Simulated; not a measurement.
# Magnetic state of CoO from several starts

Wanted: the moments of CoO and the energy of each order that was tried.

Program: an electronic-structure code. Level of theory: PBEsol with U = 3.5 eV on Co d; plane-wave spin-polarised DFT, collinear, default PAW files, self-consistent single point. Results are calculated unless marked as measured.

**1. Set-up**

It takes space group R-3m (No. 166, trigonal). The conventional cell has a = 3.011 Å, b = 3.011 Å, c = 7.320 Å, α = 90.00°, β = 90.00°, γ = 120.00°. Co has 6 O at 2.12 Å nearest. Nearest to O lie 6 Co at 2.12 Å. Farther neighbours and most contacts between anions are not listed.

**2. Run 1 (ferro +)**

A self-consistent run from these starting moments shows which magnetic state they lead to.

All moments start parallel, the simplest order.

Contents of input.yaml:

```yaml
crystal:
  lattice:
    - [1.5054695445, 0.8691832468, 2.4399269062]
    - [-1.5054695445, 0.8691832468, 2.4399269062]
    - [0.0, -1.7383664936, 2.4399269062]
  atoms:
    - { symbol: Co, position: [0.0, 0.0, 0.0], spin: 3.0 }
    - { symbol: O, position: [0.5, 0.5, 0.5] }
magnetization:
  spin_polarized: true
kpoints:
  mp_grid: { grid: [10, 10, 10] }
hamiltonian:
  xc: pbesol
  hubbard:
    sites: [{ species: Co, l: d, u_eff: 3.5 }]
    projectors: ortho-atomic
scf:
  occupations: { method: fermi_dirac, width: 0.05 }
checkpoint:
  write: ground.run
  compress: false
  write_wavefunctions: false
  write_every: 100000
```

Launch:

```bash
$ dft run input.yaml --threads 4 --pin off --max-ram 8192MiB --backend cpu --events-out ev --progress --plain --runs-dir out
```

Numbers of over 12 decimals in the logs are rounded to 6 here.

Log:

```text
Engine: dft, aarch64-unknown-linux-gnu
Pseudopotentials: kind: paw
Pseudopotential: Co, paw, valence charge 17, recommended cutoff 420 eV (normal), Co.paw
Pseudopotential: O, paw, valence charge 6, recommended cutoff 420 eV (normal), O.paw
Functional definition: PBEsol
  exchange = pbesol_x
  correlation = pbesol_c
Crystal: 2 atoms, lattice volume = 19.156 Å³
Basis set: ecut = 420 eV, 339 PW (Γ)
Bands: 17, of which v1, the nominal top of the filled ones, is band 12 counted from 1 (11 counted from 0)
Symmetry: 12 space group operations
Space group: R-3m (ITA 166), of the structure as read, at distance tolerance 2.7e-5 Å
Magnetic group: BNS 166.97 (UNI 1327), of the structure as read, at distance tolerance 2.7e-5 Å
k-points: 116 of 1000
Non-local potential: Co, projectors of the file, l = 0: 3, l = 1: 2, l = 2: 3, l = 3: 1
Non-local potential: O, projectors of the file, l = 0: 2, l = 1: 2, l = 2: 1
PAW form: soft (Blöchl's): semilocal exchange-correlation on the pseudo side does not see the compensation charge
PAW frozen core: Co, regenerated for the run's functional, and the local potential with it (the file was generated under x = pbe(κ = 0.804, μ = 0.219515), c = pbe(β = 0.066725))
PAW frozen core: O, regenerated for the run's functional, and the local potential with it (the file was generated under x = pbe(κ = 0.804, μ = 0.219515), c = pbe(β = 0.066725))
PAW one-centre angular grid: Co, 590 points (default); XC on 64 Gauss nodes
PAW one-centre angular grid: O, 110 points (default); XC on 64 Gauss nodes
Initial density: superposition of atomic densities (chi_scale 0.1, normalization cell, long waves kept (reshape's long-wave potential 0.00 eV rms))
Starting moments: Σ|m| = 3 μB on 1 of 2 sites
Initial wavefunctions: pseudopotential atomic-orbital guess
Functional: x = pbesol(κ = 0.804, μ = 0.123457), c = pbesol(β = 0.046)
SCF iter   1: F=—  HF=-5651.932744 eV  |F-HF|=—  |Δ(HF+E_count)|=         —  Δρ=3.37e-1 (↑9.97e-2 ↓3.37e-1)  dr2=2.66e1  dr2_m=3.39e0  M=1.683 μB ∫|m|=1.683 μB  β_m=0.30  ethr=3.10e-3  ⟨swp⟩=5.6  Hψ=17183  notcnv=0
preconditioner: auto → none  [metal: Δε(μ)=0.002 eV  Ē_g=14.655 eV  σ=0.050 eV  W_gap=0.01  n_scr=8 (ndim 8)  ℏωp=32.9 eV  f_vac=0.000  D(μ)=3.90/eV (n_scr^D=64)  sad-step TF]
SCF iter   2: F=—  HF=-5650.186869 eV  |F-HF|=—  |Δ(HF+E_count)|=    1.75e0  Δρ=1.05e-1 (↑5.56e-2 ↓1.05e-1)  dr2=1.25e0  dr2_m=5.69e-1  M=3.000 μB ∫|m|=3.001 μB  β_m=1.00  ethr=3.10e-3  ⟨swp⟩=3.0  Hψ=10682  notcnv=0  defer=98
SCF iter   3: F=—  HF=-5650.100723 eV  |F-HF|=—  |Δ(HF+E_count)|=   8.61e-2  Δρ=3.47e-2 (↑3.47e-2 ↓3.24e-2)  dr2=2.93e-1  dr2_m=5.72e-3  M=3.000 μB ∫|m|=3.008 μB  β_m=1.00  ethr=3.10e-3  ⟨swp⟩=2.5  Hψ=8465  notcnv=0  defer=87
SCF iter   4: F=—  HF=-5650.338043 eV  |F-HF|=—  |Δ(HF+E_count)|=   2.37e-1  Δρ=1.40e-2 (↑9.04e-3 ↓1.40e-2)  dr2=3.44e-2  dr2_m=6.07e-3  M=2.968 μB ∫|m|=2.978 μB  β_m=0.30  ethr=1.28e-3  ⟨swp⟩=2.2  Hψ=7873  notcnv=0  defer=106
Mixer restart at iter 4: flushing history
spin-set hold released at iteration 4 (site moments contracting): the magnetisation degrees of freedom join the quasi-Newton model from the next iteration; the mixer history was flushed
SCF iter   5: F=—  HF=-5650.463797 eV  |F-HF|=—  |Δ(HF+E_count)|=   1.26e-1  Δρ=1.13e-2 (↑8.28e-3 ↓1.13e-2)  dr2=3.79e-2  dr2_m=1.03e-3  M=2.997 μB ∫|m|=3.011 μB  β_m=0.51  ethr=1.49e-4  ⟨swp⟩=2.7  Hψ=8135  notcnv=0  defer=133
SCF iter   6: F=—  HF=-5650.573447 eV  |F-HF|=—  |Δ(HF+E_count)|=   1.10e-1  Δρ=1.57e-2 (↑7.72e-3 ↓1.57e-2)  dr2=5.01e-2  dr2_m=1.01e-2  M=2.913 μB ∫|m|=2.927 μB  β_m=0.55  ethr=1.49e-4  ⟨swp⟩=2.2  Hψ=7474  notcnv=0  defer=136
SCF iter   7: F=—  HF=-5650.616324 eV  |F-HF|=—  |Δ(HF+E_count)|=   4.29e-2  Δρ=8.92e-3 (↑2.16e-3 ↓8.92e-3)  dr2=3.08e-3  dr2_m=4.13e-3  M=2.921 μB ∫|m|=2.938 μB  β_m=0.78  ethr=1.49e-4  ⟨swp⟩=2.0  Hψ=7081  notcnv=0  defer=146
SCF iter   8: F=—  HF=-5650.641950 eV  |F-HF|=—  |Δ(HF+E_count)|=   2.56e-2  Δρ=1.71e-2 (↑1.65e-3 ↓1.71e-2)  dr2=1.04e-2  dr2_m=1.38e-2  M=2.911 μB ∫|m|=2.928 μB  β_m=0.78  ethr=1.34e-5  ⟨swp⟩=1.8  Hψ=6347  notcnv=0  defer=146
SCF iter   9: F=—  HF=-5650.616201 eV  |F-HF|=—  |Δ(HF+E_count)|=   2.57e-2  Δρ=9.82e-3 (↑1.29e-3 ↓9.82e-3)  dr2=3.44e-3  dr2_m=4.55e-3  M=2.923 μB ∫|m|=2.940 μB  β_m=0.49  ethr=1.34e-5  ⟨swp⟩=2.1  Hψ=7923  notcnv=0  defer=146
[...]
SCF 1 converged in 17 iterations: F = -5650.612297 eV  dr2 = 1.19e-10
  greatest PAW one-centre occupation: 1.004 electrons in one spin orbital (limit 2), on the Co atom at site 0 (counted from 0), in its partial waves of l = 1
Following the negative reading down, search 1: the free energy F (with its fill's electron-count term) along its direction. At the converged state itself: F - F(close) = +0.000e0 eV
  point 1 (+, 4.0e-4 eV away): F - F(close) = -1.527e-3 eV
  point 2 (+, 1.6e-3 eV away): F - F(close) = -6.379e-3 eV
  point 3 (+, 6.4e-3 eV away): F - F(close) = -2.745e-2 eV
  point 4 (+, 2.6e-2 eV away): F - F(close) = -1.172e-1 eV
  point 5 (+, 1.0e-1 eV away): F - F(close) = -3.612e-1 eV
  point 6 (+, 4.1e-1 eV away): F - F(close) = -5.758e-1 eV
  point 7 (+, 1.6e0 eV away): F - F(close) = -6.748e-1 eV
  point 8 (+, 6.6e0 eV away): F - F(close) = -6.319e-1 eV
  point 9 (-, 1.0e-1 eV away): F - F(close) = -1.130e-1 eV
  point 10 (-, 4.1e-1 eV away): F - F(close) = -1.389e-1 eV
  point 11 (-, 1.6e0 eV away): F - F(close) = -1.339e-1 eV
Initial density: handed on by an earlier stage of this run
Starting moments: Σ|m| = 3 μB on 1 of 2 sites; this step starts from the density that it was given
Initial wavefunctions: those handed on with the density
[...]
preconditioner: auto → none  [insulator: Δε(μ)=0.395 eV  Ē_g=14.704 eV  σ=0.050 eV  W_gap=0.96  n_scr=8 (ndim 8)  ℏωp=32.9 eV  f_vac=0.000  D(μ)=0.00/eV (n_scr^D=0)  ε∞_Penn≈6.0]
[...]
SCF iter   4: F=—  HF=-5651.358130 eV  |F-HF|=—  |Δ(HF+E_count)|=   1.25e-2  Δρ=4.14e-3 (↑3.04e-3 ↓4.14e-3)  dr2=2.96e-3  dr2_m=7.61e-4  M=3.000 μB ∫|m|=3.007 μB  β_m=0.59  ethr=9.52e-6  ⟨swp⟩=2.0  Hψ=7529  notcnv=0  defer=167
SCF iter   5: F=—  HF=-5651.360034 eV  |F-HF|=—  |Δ(HF+E_count)|=   1.90e-3  Δρ=1.24e-3 (↑3.23e-4 ↓1.24e-3)  dr2=1.51e-4  dr2_m=9.24e-5  M=3.000 μB ∫|m|=3.007 μB  β_m=0.80  ethr=9.52e-6  ⟨swp⟩=2.0  Hψ=7546  notcnv=0  defer=167
SCF iter   6: F=—  HF=-5651.360154 eV  |F-HF|=—  |Δ(HF+E_count)|=   1.21e-4  Δρ=5.27e-4 (↑1.90e-4 ↓5.27e-4)  dr2=4.64e-5  dr2_m=1.46e-5  M=3.000 μB ∫|m|=3.007 μB  β_m=0.90  ethr=6.55e-7  ⟨swp⟩=1.6  Hψ=4622  notcnv=0  defer=167
SCF iter   7: F=—  HF=-5651.360158 eV  |F-HF|=—  |Δ(HF+E_count)|=   3.80e-6  Δρ=5.17e-5 (↑3.34e-5 ↓5.17e-5)  dr2=1.08e-7  dr2_m=3.10e-7  M=3.000 μB ∫|m|=3.007 μB  β_m=0.95  ethr=2.02e-7  ⟨swp⟩=2.3  Hψ=5262  notcnv=0  defer=167
SCF iter   8: F=-5651.360158 eV  HF=-5651.360158 eV  |F-HF|=5.52e-8  |Δ(HF+E_count)|=   1.67e-7  Δρ=1.84e-5 (↑8.49e-6 ↓1.84e-5)  dr2=6.22e-8  dr2_m=1.26e-8  M=3.000 μB ∫|m|=3.007 μB  ethr=4.35e-10  ⟨swp⟩=4.6  Hψ=12468  notcnv=0
SCF 2 converged in 8 iterations: F = -5651.360158 eV  dr2 = 6.22e-8
The result is that of the SCF that stage 1 started: 0.75 eV lower in free energy than the state whose close was followed first; 17 iterations were spent on what was left
Symmetry: 4 space group operations
k-points: 282 of 1000
Initial density: read from a saved state, or passed on in memory by an earlier SCF of this step, an earlier step, the calling program or the single point that the run made first
Initial wavefunctions: those read from a saved state, or passed on in memory by an earlier step or the calling program
iter 1 solved again at ethr=2.69e-10 eV; its pass at ethr=4.35e-6 eV (dr2=6.20e-8 eV) is discarded
SCF iter   1: F=—  HF=-5651.360158 eV  |F-HF|=—  |Δ(HF+E_count)|=         —  Δρ=1.84e-5 (↑8.48e-6 ↓1.84e-5)  dr2=6.19e-8  dr2_m=1.27e-8  M=3.000 μB ∫|m|=3.007 μB  ethr=2.69e-10  ⟨swp⟩=1.0  Hψ=56647  notcnv=0
preconditioner: auto → none  [insulator: Δε(μ)=1.147 eV  Ē_g=14.770 eV  σ=0.050 eV  W_gap=1.00  n_scr=8 (ndim 8)  ℏωp=32.9 eV  f_vac=0.000  D(μ)=0.00/eV (n_scr^D=0)  ε∞_Penn≈5.9]
SCF iter   2: F=—  HF=-5651.360157 eV  |F-HF|=—  |Δ(HF+E_count)|=   1.13e-6  Δρ=8.74e-5 (↑6.03e-5 ↓8.74e-5)  dr2=1.76e-6  dr2_m=1.88e-7  M=3.000 μB ∫|m|=3.007 μB  ethr=4.35e-6  ⟨swp⟩=1.5  Hψ=44918  notcnv=0
SCF iter   3: F=—  HF=-5651.360158 eV  |F-HF|=—  |Δ(HF+E_count)|=   1.14e-6  Δρ=1.15e-5 (↑9.84e-6 ↓1.15e-5)  dr2=4.92e-8  dr2_m=7.75e-10  M=3.000 μB ∫|m|=3.007 μB  ethr=4.35e-10  ⟨swp⟩=2.2  Hψ=26370  notcnv=0
SCF iter   4: F=-5651.360158 eV  HF=-5651.360158 eV  |F-HF|=3.27e-11  |Δ(HF+E_count)|=   1.24e-8  Δρ=1.02e-6 (↑5.25e-7 ↓1.02e-6)  dr2=1.67e-10  dr2_m=3.53e-11  M=3.000 μB ∫|m|=3.007 μB  ethr=2.78e-10  ⟨swp⟩=1.0  Hψ=21455  notcnv=0
an SCF along what the orbitals of the run's state read of its open shells (or to have them read: on a GPU, or by another smearing), with 8 of the crystal's symmetry operations given up (282 k-points in place of 116), reached no lower state that the run goes on to. This is no proof of a minimum
SCF converged after 8 iterations
Magnetization: 3.0000 μB (13.0000 up, 10.0000 down)
Absolute magnetization: 3.0053 μB (∫|ρ↑−ρ↓|, with the PAW one-centre terms)
Spin contamination: 0.0035 ħ² per cell (⟨S²⟩ above its minimum at these occupations)
Per-site moments (μB) at R_I (Å): [(2.592011, 0.876039), (0.238086, 0.876039)]
Free energy (F): -5651.360158 eV
Harris-Foulkes:  -5651.360158 eV  (|F-HF|=5.52e-8)
Internal energy: -5651.360158 eV  (E = F + TS)
E sigma→0 (E₀):  -5651.360158 eV
Entropy (-TS):   -0.000000 eV (-0.000 meV/atom)
Fermi energy:    14.163136 eV
--- Per-component energies (eV) ---
  E_band       = -315.594192
  E_kinetic    = 616.783964
  E_local      = -3417.336813  (includes V_loc(G=0)·N_el)
  E_nonlocal   = 516.387506
  E_hartree    = 1399.546626
  E_xc         = -226.398240
  E_vxc        = -292.441997  (∫ρ·V_xc dr)
  E_hubbard    = 0.594694  (on-site DFT+U / exact-exchange correction)
  E_vhub       = -11.607712  (the Hubbard potential's part of the band-sum identity)
  E_paw        = -1638.479831  (= ΣΔE_a)
  E_vpaw       = -526.462576  (= ΣTr[D̂ρ^β])
  E_aug_tail   = 0.002506  (compensation charges beyond the density's cutoff)
  E_ewald      = -2902.684276
  E_core_change = 0.223707  (= ΣΔE_core)
  E_smearing   = -0.000000  (= −TS)
  E_closure    = -0.000000  (closes the sum)
  Σ components = -5651.360158   (vs F -5651.360158, Δ=0.00e0)
--- Band table (eV; the first three rows and the last of 232) ---
  k-point 0 ↑: bands = [... 8 lower, 9.2522, 9.2522, 11.0636, 11.0694, 11.0694, 14.8407, 30.3468, 31.6703, ... 1 higher]
  k-point 1 ↑: bands = [... 8 lower, 8.9908, 9.2744, 10.6732, 11.4114, 11.4452, 15.5796, 28.5776, 31.3109, ... 1 higher]
  k-point 2 ↑: bands = [... 8 lower, 8.5380, 9.4354, 10.4452, 12.1091, 12.1768, 16.9624, 26.2631, 30.0026, ... 1 higher]
  k-point 115 ↓: bands = [... 8 lower, 11.8722, 11.8722, 15.8398, 17.5709, 17.5709, 19.1227, 24.2871, 27.5663, ... 1 higher]
Occupation matrices written to <dir>
```

The job ended after 18 s (4 threads of Arm Neoverse V1, shared host; peak memory 0.81 GiB).

The column dr2 measures how far the density is from self-consistency, as an energy; F and HF (Harris–Foulkes) agree once it is small.

Site moment by atom:

```csv
atom,site moment (μB)
Co1,2.59
O2,0.24
```

The run ends ferromagnetic, with moments up to 2.59 μB.

**3. Start 2: antiferro q=(0,1/2,1/2) +−**

Wavevectors q are in fractions of the reciprocal vectors of the first cell as typed.

Opposed moments come next; the k mesh has the same density, so that energies compare.

To compare like with like, the orbital state of the lowest run so far is carried over.

This order needs a doubled cell of 4 atoms.

Contents of input.yaml:

```yaml
crystal:
  lattice:
    - [1.5054695445, 0.8691832468, 2.4399269062]
    - [-3.010939089, 1.7383664936, 4.8798538124]
    - [-1.5054695445, -0.8691832468, 4.8798538124]
  atoms:
    - { symbol: Co, position: [0.0, 0.0, 0.0], spin: 3.0 }
    - { symbol: Co, position: [0.0, 0.5, 0.0], spin: -3.0 }
    - { symbol: O, position: [0.5, 0.0, 0.5] }
    - { symbol: O, position: [0.5, 0.5, 0.5] }
magnetization:
  spin_polarized: true
kpoints:
  mp_grid: { grid: [10, 5, 10] }
hamiltonian:
  xc: pbesol
  hubbard:
    occupation_matrices:
      a0_more:
        matrix:
          - [0.998, 0.0, 0.0, 0.0, 0.0]
          - [0.0, 0.9971, 0.0, 0.0, -0.0006]
          - [0.0, 0.0, 0.9971, -0.0006, 0.0]
          - [0.0, 0.0, -0.0006, 0.9976, 0.0]
          - [0.0, -0.0006, 0.0, 0.0, 0.9976]
      a0_less:
        matrix:
          - [0.0574, 0.0, 0.0, 0.0, 0.0]
          - [0.0, 0.5875, 0.0, 0.0, -0.4201]
          - [0.0, 0.0, 0.5875, -0.4201, 0.0]
          - [0.0, 0.0, -0.4201, 0.5456, 0.0]
          - [0.0, -0.4201, 0.0, 0.0, 0.5456]
    sites:
      - { site: 0, l: d, u_eff: 3.5, starting_ns: [{ spin: up, occupation_matrix: a0_more }, { spin: down, occupation_matrix: a0_less }] }
      - { site: 1, l: d, u_eff: 3.5, starting_ns: [{ spin: up, occupation_matrix: a0_less }, { spin: down, occupation_matrix: a0_more }] }
    projectors: ortho-atomic
scf:
  occupations: { method: fermi_dirac, width: 0.05 }
  lower_state_search: "off"
checkpoint:
  write: ground.run
  compress: false
  write_wavefunctions: false
  write_every: 100000
```

Log:

```text
basis.fft_grid_basis auto: the FFT boxes are laid along the combinations [[1, 0, 0], [0, 1, -1], [-1, 0, 1]] of the cell's own vectors, 2.996, 3.011 and 4.247 Å long. The dense box has 24×24×30 points. Along the cell's own vectors, as sized, it would have 24×45×36, 2.25 times as many. basis.fft_grid_basis: typed keeps the cell's own vectors: state it where this run's energies or levels are differenced outside the engine with another run's, or held beside a run that keeps those vectors.
[...]
Crystal: 4 atoms, lattice volume = 38.313 Å³
Basis set: ecut = 420 eV, 723 PW (Γ), FFT grids on a1, a2−a3, −a1+a3
Bands: 32, of which v1, the nominal top of the filled ones, is band 23 counted from 1 (22 counted from 0)
Symmetry: 4 space group operations
[...]
k-points: 156 of 500
[...]
Starting moments: Σ|m| = 6 μB on 2 of 4 sites
Starting magnetic order: antiferromagnet; a translation exchanges its spin sublattices: spin-degenerate at every k-point
[...]
SCF iter   1: F=—  HF=-11304.544391 eV  |F-HF|=—  |Δ(HF+E_count)|=         —  Δρ=1.74e-1 (↑1.74e-1 ↓1.74e-1)  dr2=2.75e1  dr2_m=2.45e0  M=0.000 μB ∫|m|=4.062 μB  β_m=0.30  ethr=3.10e-3  ⟨swp⟩=5.6  Hψ=18169  notcnv=0  defer=48
[...]
spin=Collinear: Kerker preconditioning applied to the charge; magnetization (m = ρ↑ − ρ↓) channel mixes plain (no charge-response kernel on spin).
SCF iter   2: F=—  HF=-11302.052854 eV  |F-HF|=—  |Δ(HF+E_count)|=    2.49e0  Δρ=6.72e-2 (↑6.72e-2 ↓6.72e-2)  dr2=9.20e-1  dr2_m=8.21e-1  M=0.000 μB ∫|m|=5.664 μB  β_m=1.00  ethr=3.10e-3  ⟨swp⟩=3.0  Hψ=11744  notcnv=0  defer=325
[...]
SCF iter  14: F=-11302.680739 eV  HF=-11302.680739 eV  |F-HF|=1.11e-8  |Δ(HF+E_count)|=   2.27e-6  Δρ=6.60e-6 (↑6.60e-6 ↓6.60e-6)  dr2=1.17e-8  dr2_m=7.64e-9  M=0.000 μB ∫|m|=5.705 μB  ethr=3.72e-11  ⟨swp⟩=4.0  Hψ=15314  notcnv=0
SCF 1 converged in 14 iterations: F = -11302.680739 eV  dr2 = 1.17e-8
[...]
SCF converged after 14 iterations
Magnetization: 0.0000 μB (23.0000 up, 23.0000 down)
Absolute magnetization: 5.7068 μB (∫|ρ↑−ρ↓|, with the PAW one-centre terms)
[...]
Per-site moments (μB) at R_I (Å): [(2.583858, 0.876039), (-2.583858, 0.876039), (-0.079885, 0.876039), (0.079885, 0.876039)]
Free energy (F): -11302.680739 eV
[...]
Internal energy: -11302.680739 eV  (E = F + TS)
E sigma→0 (E₀):  -11302.680739 eV
Entropy (-TS):   -0.000000 eV (-0.000 meV/atom)
Fermi energy:    14.358542 eV
[...]
--- Specified on-site occupations, and those of the state reported ---
  electrons in the specified blocks: 14.6220 specified, 14.6152 found
  site 1 (l=d) ↑: largest change of an orbital's occupation 0.0068; electrons 2.3236 specified, 2.3237 found; spectral distance 0.0090
  site 0 (l=d) ↓: largest change of an orbital's occupation 0.0068; electrons 2.3236 specified, 2.3237 found; spectral distance 0.0090
[...]
Occupation matrices written to <dir>
```

It took 4.4 s on 4 threads; peak memory 0.55 GiB; 17 s of CPU time.

Site moment by atom:

```csv
atom,site moment (μB)
Co1,2.58
Co2,-2.58
O3,-0.08
O4,0.08
```

The run ends antiferromagnetic, with moments up to 2.58 μB, 9.89 meV an atom above the first run in free energy.

**4. Start 3: antiferro q=(0,0,1/2) +−**

A self-consistent run from these starting moments shows which magnetic state they lead to.

The shells start from the occupation matrices of the lowest run so far, in the hope that the orders share one orbital state.

The cell is doubled to 4 atoms to hold this order.

This run holds the same structure in another cell (b 5.992 → 2.996 Å, c 5.180 → 5.992 Å, α 30.2 → 60.3°, β 55.1 → 60.3°).

input.yaml, the sections that differ from step 3:

```yaml
crystal:
  lattice:
    - [1.5054695445, 0.8691832468, 2.4399269062]
    - [-1.5054695445, 0.8691832468, 2.4399269062]
    - [0.0, -3.4767329872, 4.8798538124]
  atoms:
    - { symbol: Co, position: [0.0, 0.0, 0.0], spin: 3.0 }
    - { symbol: Co, position: [0.0, 0.0, 0.5], spin: -3.0 }
    - { symbol: O, position: [0.5, 0.5, 0.25] }
    - { symbol: O, position: [0.5, 0.5, 0.75] }
kpoints:
  mp_grid: { grid: [10, 10, 5] }
# magnetization, hamiltonian, scf, checkpoint: as in step 3
```

Log:

```text
[...]
Crystal: 4 atoms, lattice volume = 38.313 Å³
Basis set: ecut = 420 eV, 707 PW (Γ)
Bands: 32, of which v1, the nominal top of the filled ones, is band 23 counted from 1 (22 counted from 0)
Symmetry: 4 space group operations
[...]
k-points: 141 of 500
[...]
Starting moments: Σ|m| = 6 μB on 2 of 4 sites
[...]
Free energy (F): -11302.909036 eV
[...]
Internal energy: -11302.909036 eV  (E = F + TS)
E sigma→0 (E₀):  -11302.909036 eV
Fermi energy:    13.992142 eV
[...]
--- Specified on-site occupations, and those of the state reported ---
  electrons in the specified blocks: 14.6220 specified, 14.6911 found
[...]
Occupation matrices written to <dir>
[key lines of the parts left out:]
SCF converged after 18 iterations
Magnetization: 0.0000 μB (23.0000 up, 23.0000 down)
```

Elapsed: 8.7 s, on 4 threads; peak memory 0.56 GiB.

Site moment by atom:

```csv
atom,site moment (μB)
Co1,2.52
Co2,-2.52
O3,0.00
O4,0.00
```

The run ends antiferromagnetic, with moments up to 2.52 μB, 47.2 meV an atom below the first run in free energy.

(Part 1 of 2 ends here.)

[Logs and program files are shortened in this print: banners, set-up blocks, solver, clock and traceback lines can be left out without a mark of their own.]

[Logs are printed without paths, hosts, clocks, repeated set-up lines and the standing remarks that a program may print on its own settings, such as how far it seeks lower states.]

[Hosts, paths, dates, database ids (printed as entryN), source tags and the programs' standing remarks are cut or masked in the printed files.]

[Where a cell is said to come from a database of computed structures, the database is the Materials Project.]
